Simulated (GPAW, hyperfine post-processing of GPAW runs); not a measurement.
# Reading the 7Li spectrum of Li2VO3

Calculated values: DFT, revPBE+U, plane-wave PAW, GPAW setups, collinear spin, scalar-relativistic (GPAW), contact and point-dipole shifts scaled to 320 K with Θ = 0 K (a pure Curie law); spin-only moments, above the ordering temperature.

```
V O Li
1.0
     5.00204    0.00000    0.00000
    -2.48931    4.47359    0.00000
    -1.01012   -1.51266    4.83842
V O Li
2 6 4
Direct
  0.66262 0.82221 0.50128
  0.33820 0.17820 0.49786
  0.06684 0.92932 0.72500
  0.93389 0.07101 0.27426
  0.56992 0.42302 0.27144
  0.43081 0.57736 0.72773
  0.28716 0.77764 0.26983
  0.71370 0.22285 0.72919
  0.83977 0.66087 0.00272
  0.16296 0.34158 0.99544
  0.00032 0.50013 0.49929
  0.50108 0.00093 0.99986
```

7Li MAS at 11.7 T (193.6 MHz), 30 kHz, 320 K; contact and dipolar shift alone, no orbital or quadrupolar part; lines under 1.5 % of the strongest are left out. Lines of the NMR spectrum (strongest = 100):

| position (ppm) | intensity |
| --- | --- |
| -401.9 | 7.7 |
| -364.7 | 2.5 |
| -272.4 | 2.3 |
| -246.9 | 11 |
| -209.8 | 31 |
| -117.4 | 16 |
| -92.0 | 32 |
| -54.8 | 100 |
| 37.5 | 46 |
| 63.0 | 24 |
| 100.1 | 19 |
| 192.5 | 12 |
| 217.9 | 3.1 |
| 255.0 | 7.9 |
| 347.4 | 3.9 |

**Question.** Which lines are isotropic ones rather than spinning sidebands, and which Li atoms give them?

Sidebands are spaced by 155 ppm (the spinning rate over the resonance of 193.6 MHz). An isotropic line need not be the tallest: it is the area-weighted centre of its own family of sidebands, and the one that stays put when the rate is changed. Isotropic shifts: -55 ppm for atom 9 and the 1 atom equivalent to it (8 V through links of 90 to 95° (8) and 171 to 174° (4)), reduced anisotropy 276 ppm; -92 ppm for atom 11 (6 V through links of 90 to 92° (12)), reduced anisotropy -386 ppm; 38 ppm for atom 12 (8 V through links of 89 to 97° (8) and 173 to 175° (4)), reduced anisotropy 285 ppm. The families' total areas stand as 2:1:1; where areas are equal the match rests on the calculation.

Measured cost: 8 min on 4 MPI ranks of Arm Neoverse V1, shared host (GPAW, SCF, revPBE+U, spin-polarised, Li2VO3, 12 atoms, k-mesh 5×5×4, cutoff 500 eV).

[Logs are printed without paths, hosts, clocks, repeated set-up lines and the standing remarks that a program may print on its own settings, such as how far it seeks lower states.]

[Hosts, paths, dates, database ids (printed as entryN), source tags and the programs' standing remarks are cut or masked in the printed files.]
